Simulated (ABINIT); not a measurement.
# Quasiparticle gap of Sr2GaSbO6 (I4/m) in ABINIT, part 2 of 2

Wanted: ground state, empty states, screening and self-energy for Sr2GaSbO6 (I4/m).

ABINIT 10.8.3; PBEsol and many-body steps on it, plane waves. Known limits of the many-body steps: not at the basis limit; screening head approximate; coarse k mesh.

So far. Step 2 (Ground state): The gap is direct, at Γ. Step 3 (Empty states on the mesh, 2×2×2 mesh, 246 bands): On this mesh the gap is 1.245 eV.

**4. Screening, 2×2×2 mesh, 224 bands, screening to 98 eV**

The RPA dielectric matrix is built and inverted for each q.

This step: RPA screening on PBEsol with spin-orbit coupling, plane waves, norm-conserving pseudopotentials.

run.abi reads:

```
acell 3*1.0 Angstrom
rprim 
  -2.797294000000 2.797294000000 4.052986000000
  2.797294000000 -2.797294000000 4.052986000000
  2.797294000000 2.797294000000 -4.052986000000
ntypat 4
znucl 38 31 51 8
natom 10
typat 1 1 2 3 4 4 4 4 4 4
xred 
  0.750000000000 0.250000000000 0.500000000000
  0.250000000000 0.750000000000 0.500000000000
  0.000000000000 0.000000000000 0.000000000000
  0.500000000000 0.500000000000 0.000000000000
  0.791948000000 0.708613000000 0.500561000000
  0.291387000000 0.791948000000 0.083333333333
  0.708613000000 0.208052000000 0.916666666667
  0.208052000000 0.291387000000 0.499439000000
  0.747908000000 0.747908000000 0.000000000000
  0.252092000000 0.252092000000 0.000000000000
pp_dirpath "pseudos"
pseudos "Sr.upf, Ga.upf, Sb.upf, O.upf"
ecut 45
nspinor 2
ngkpt 2 2 2
nshiftk 1
shiftk 0 0 0
kptopt 1
chksymbreak 0
istwfk *1
occopt 1
irdwfk 1
optdriver 3
nband 224
ecuteps 3.6
inclvkb 0
awtr 1
symchi 1
indata_prefix "in"
outdata_prefix "out"
tmpdata_prefix "tmp"
```

Command:

```console
$ OMP_NUM_THREADS=1 mpirun -n 16 abinit run.abi > log
```

Numbers of over 12 decimals in the logs are rounded to 6 here.

What it wrote:

```text
.Version 10.8.3 of ABINIT. v10.8.2 released Aug 2026.

 Symmetries : space group I4/m (# 87); Bravais tI (body-center tetrag.)
[... echo of the input left out ...]
== DATASET  1 ==================================================================
-   mpi_nproc: 16, omp_nthreads: 1 (-1 if OMP is not activated)

--- !DatasetInfo
iteration_state: {dtset: 1, }
dimensions: {natom: 10, nkpt: 4, mband: 224, nsppol: 1, nspinor: 2, nspden: 1, mpw: 12386, }
cutoff_energies: {ecut:  45.0, pawecutdg:  -1.0, }
electrons: {nelect:   1.00000000E+02, charge:   0.00000000E+00, occopt:   1.00000000E+00, tsmear:   1.00000000E-02, }

 SCREENING: Calculation of the susceptibility and dielectric matrices

 Based on a program developped by R.W. Godby, V. Olevano, G. Onida, and L. Reining.
 Incorporated in ABINIT by V. Olevano, G.-M. Rignanese, and M. Torrent.
.Using double precision arithmetic ; gwpc =  8

[... cell and pseudopotentials left out ...]
--------------------------------------------------------------------------------

 ==== K-mesh for the wavefunctions ====
 Number of points in the irreducible wedge :     4
[... list of points left out ...]
 Together with  8 symmetry operations and time-reversal symmetry
 yields     8 points in the full Brillouin Zone.

 ==== Q-mesh for the screening function ====
 Number of points in the irreducible wedge :     4
[... list of points left out ...]
 Together with  8 symmetry operations and time-reversal symmetry
 yields     8 points in the full Brillouin Zone.

 setmesh: FFT mesh size selected  =    45x   45x   45
          total number of points  =        91125

 vcoul_init : cutoff-mode = AUXILIARY_FUNCTION
 q-points for optical limit:   1
     1)      0.000010    0.000020    0.000030

- screening: taking advantage of time-reversal symmetry
- Maximum band index for partially occupied states nbvw = 100
- Remaining bands to be divided among processors   nbcw = 124
- Number of bands treated by each node ~7

 Number of electrons calculated from density =  100.0000; Expected =  100.0000
 average of density, n =  0.116813
 r_s =    1.2690
 omega_plasma =   32.9687 [eV]

 calculating chi0 at frequencies [eV] :
  1    0.000000E+00    0.000000E+00
  2    0.000000E+00    3.296869E+01

--------------------------------------------------------------------------------
  q-point number  1        q = ( 0.000000, 0.000000, 0.000000) [r.l.u.]
--------------------------------------------------------------------------------
[... chi0 elements left out ...]
 For q-point:  0.000010 0.000020 0.000030
  dielectric constant =   9.5464
  dielectric constant without local fields =  10.2865

  Average fulfillment of the sum rule on Im[epsilon] for q-point    1 :     29.06  [%]
[... wings left out ...]
  q-point number  2        q = ( 0.500000, 0.000000, 0.000000) [r.l.u.]
--------------------------------------------------------------------------------
[... chi0 elements left out ...]
  Average fulfillment of the sum rule on Im[epsilon] for q-point    2 :     35.10  [%]

 [... 2 further q-points ...]
```

Run time: 4.6 min. Hardware: 16 MPI ranks of Arm Neoverse N1, shared host; peak memory 23 GiB; 74 min of CPU time.

Numbers from this step:

| Quantity | Value |
| --- | --- |
| ε∞ with local fields, on this mesh, along the program's q direction | 9.546 |
| the same without local fields | 10.29 |
| plasma frequency | 32.97 eV |
| plane waves in the screening matrix | 283 |

Local fields lower ε∞ by 7 %. On a Γ-centred mesh this coarse the value itself is usually too large, while a short band sum pulls it down.

**5. Self-energy, 2×2×2 mesh, 224 bands, screening to 98 eV**

The self-energy is evaluated for the states that the input lists, and the levels follow from it, in one-shot runs by the linearised quasiparticle equation.

This step: G0W0 on PBEsol with spin-orbit coupling, plane waves, norm-conserving pseudopotentials.

Edit run.abi of step 4 so:

```diff
@@ -32,8 +32,15 @@
 irdwfk 1
-optdriver 3
+optdriver 4
 nband 224
+gwcalctyp 0
+ecutsigx 45
+symsigma 0
+nkptgw 1
+kptgw 
+  0.0000000000 0.0000000000 0.0000000000
+bdgw 
+  97 104
 ecuteps 3.6
-inclvkb 0
-awtr 1
-symchi 1
+irdscr 1
+ppmodel 1
 indata_prefix "in"
```

What it wrote:

```text
.Version 10.8.3 of ABINIT. v10.8.2 released Aug 2026.

 Symmetries : space group I4/m (# 87); Bravais tI (body-center tetrag.)
[... echo of the input left out ...]
== DATASET  1 ==================================================================
-   mpi_nproc: 16, omp_nthreads: 1 (-1 if OMP is not activated)

--- !DatasetInfo
iteration_state: {dtset: 1, }
dimensions: {natom: 10, nkpt: 4, mband: 224, nsppol: 1, nspinor: 2, nspden: 1, mpw: 12386, }
cutoff_energies: {ecut:  45.0, pawecutdg:  -1.0, }
electrons: {nelect:   1.00000000E+02, charge:   0.00000000E+00, occopt:   1.00000000E+00, tsmear:   1.00000000E-02, }

 SIGMA: Calculation of the GW corrections

 Based on a program developped by R.W. Godby, V. Olevano, G. Onida, and L. Reining.
 Incorporated in ABINIT by V. Olevano, G.-M. Rignanese, and M. Torrent.
.Using double precision arithmetic ; gwpc =  8

[... cell and pseudopotentials left out ...]
--------------------------------------------------------------------------------

 ==== K-mesh for the wavefunctions ====
 Number of points in the irreducible wedge :     4
[... list of points left out ...]
 Together with  8 symmetry operations and time-reversal symmetry
 yields     8 points in the full Brillouin Zone.

 ==== Q-mesh for screening function ====
 Number of points in the irreducible wedge :     4
[... list of points left out ...]
 Together with  8 symmetry operations and time-reversal symmetry
 yields     8 points in the full Brillouin Zone.

 vcoul_init : cutoff-mode = AUXILIARY_FUNCTION
 q-points for optical limit:   1
     1)      0.000010    0.000020    0.000030
 setmesh: FFT mesh size selected  =   120x  120x  120
          total number of points  =      1728000

 Number of electrons calculated from density =  100.0000; Expected =  100.0000
 average of density, n =  0.116813
 r_s =    1.2690
 omega_plasma =   32.9687 [eV]

 === KS Band Gaps ===
  >>>> For spin  1
   Minimum direct gap =   1.2449 [eV], located at k-point      :   0.0000  0.0000  0.0000
   Fundamental gap    =   1.2449 [eV], Top of valence bands at :   0.0000  0.0000  0.0000
                                       Bottom of conduction at :   0.0000  0.0000  0.0000
 SIGMA fundamental parameters:
 PLASMON POLE MODEL  1
 number of plane-waves for SigmaX                12327
 number of plane-waves for SigmaC and W            283
 number of plane-waves for wavefunctions         12327
 number of bands                                   224
 number of independent spin polarizations            1
 number of spinorial components                      2
 number of k-points in IBZ                           4
 number of q-points in IBZ                           4
 number of symmetry operations                       8
 number of k-points in BZ                            8
 number of q-points in BZ                            8
 number of frequencies for dSigma/dE                 9
 frequency step for dSigma/dE [eV]                0.25
 number of omega for Sigma on real axis              0
 max omega for Sigma on real axis  [eV]           0.00
 zcut for avoiding poles [eV]                     0.10

 EPSILON^-1 parameters (SCR file):
 dimension of the eps^-1 matrix on file            283
 dimension of the eps^-1 matrix used               283
 number of plane-waves for wavefunctions         12327
 number of bands                                   224
 number of q-points in IBZ                           4
 number of frequencies                               2
 number of real frequencies                          1
 number of imag frequencies                          1

 matrix elements of self-energy operator (all in [eV])

 Perturbative Calculation

--- !SelfEnergy_ee
iteration_state: {dtset: 1, }
kpoint     : [   0.000,    0.000,    0.000, ]
spin       : 1
KS_gap     :    1.245
QP_gap     :    2.619
Delta_QP_KS:    1.374
data: !SigmaeeData |
     Band     E0 <VxcDFT>   SigX SigC(E0)      Z dSigC/dE  Sig(E)    E-E0       E
       97   6.464 -19.747 -24.840   5.407   0.786  -0.272 -19.500   0.247   6.711
       98   6.464 -19.747 -24.840   5.407   0.786  -0.272 -19.500   0.247   6.711
       99   6.477 -19.742 -24.829   5.401   0.786  -0.272 -19.495   0.247   6.724
      100   6.477 -19.742 -24.829   5.401   0.786  -0.272 -19.495   0.247   6.724
      101   7.722 -17.939 -14.588  -1.379   0.822  -0.217 -16.318   1.621   9.343
      102   7.722 -17.939 -14.588  -1.379   0.822  -0.217 -16.318   1.621   9.343
      103  11.951 -10.593  -5.299  -3.358   0.863  -0.159  -8.922   1.670  13.622
      104  11.951 -10.593  -5.299  -3.358   0.863  -0.159  -8.922   1.670  13.622

== END DATASET(S) ==============================================================
================================================================================

 -outvars: echo values of variables after computation  --------
           etotal      0.0000000000E+00
            nband         224
             nkpt           4
          spgroup          87
 [... the other variables as echoed above ...]

 Calculation completed.
```

The job ended after 2.7 min (16 MPI ranks; peak memory 38 GiB; 43 min of CPU time).

Numbers from this step:

- G0W0 gap on the points computed: 2.619 eV
- starting gap on the mesh: 1.245 eV
- k of the valence top: 0, 0, 0
- k of the conduction bottom: 0, 0, 0
- Z at the valence top: 0.786
- Z at the conduction bottom: 0.822
- least direct G0W0 gap on the computed points: 2.619 eV

The gap on the mesh goes from 1.24 eV to 2.62 eV, a correction of +1.37 eV.

Limits: finite bands, cutoff and mesh; screening head approximate; coarse k mesh. v1 is the top filled band, c1 the lowest empty one. The levels before and after the correction (eV, zero at the valence-band top of each column):

```
           conduction bottom  valence top
Kohn-Sham               1.24         0.00
     G0W0               2.62         0.00
```

```
             level  energy (eV)
Kohn-Sham  Γ v4-v3       -0.013
Kohn-Sham  Γ v2-v1        0.000
Kohn-Sham  Γ c1-c2        1.245
Kohn-Sham  Γ c3-c4        5.475
     G0W0  Γ v4-v3       -0.013
     G0W0  Γ v2-v1        0.000
     G0W0  Γ c1-c2        2.619
     G0W0  Γ c3-c4        6.898
```

**6. Where the time went**

Times are wall times on the hardware named with each run, good to a factor of about two.

```
                    step     time  share  memory (GiB)
            ground state   13 min   48 %           3.2
empty states on the mesh  6.8 min   25 %           0.9
               screening  4.6 min   17 %            23
             self-energy  2.7 min   10 %            38
```

**7. Results**

```yaml
pbesol_gap: 1.24 eV, direct
g0w0_gap_on_the_mesh: 2.62 eV
gw_settings: 2×2×2 mesh, 224 bands, screening to 98 eV, Godby-Needs plasmon pole
known_limits: not at the basis limit; screening head approximate; coarse k mesh
```

What this shows: G0W0 moves the gap on the mesh from 1.24 eV to 2.62 eV (+1.37 eV), with Z of 0.79 and 0.82 at the edges. Local fields lower the RPA ε∞ on this mesh from 10.29 to 9.55; a Γ-centred mesh this coarse tends to raise both, most where the direct gap is narrow, while a short band sum lowers them. Only 1 of the mesh's irreducible points was corrected, so a valley elsewhere could overtake. The dearest step here is «ground state». Bands and cutoff are finite, so the gap is not at the basis limit. The miss can reach some tenths of an eV and take either sign; the mesh is an error of its own. In the G0W0 run levels were corrected at 1 k point alone, so a gap called «on the mesh» is the least over those, and an edge elsewhere would be missed. The 2×2×2 mesh is coarse for this cell, which bears on the long-range parts of exchange and screening. The long-wavelength limit of the screening leaves out the non-local commutator, which shifts ε∞.

[Paths, hosts, dates, memory and timing lines, banners, echoed tables and standing remarks are left out of the program output.]

[Logs are printed without paths, hosts, clocks, repeated set-up lines and the standing remarks that a program may print on its own settings, such as how far it seeks lower states.]

[Runs of the session that timed out or met a known fault of the program may be left out.]

[Hosts, paths, dates, database ids (printed as entryN), source tags and the programs' standing remarks are cut or masked in the printed files.]

[G0W0 gaps are taken among the corrected bands and points alone; a level outside them can change the order at an edge.]

[Where the unnamed code stands beside ABINIT at settings called matched, ABINIT's density can come from a denser mesh and the files from another edition; pairs whose starting gaps differed by over 0.03 eV were left out, so agreement reads better than it is.]
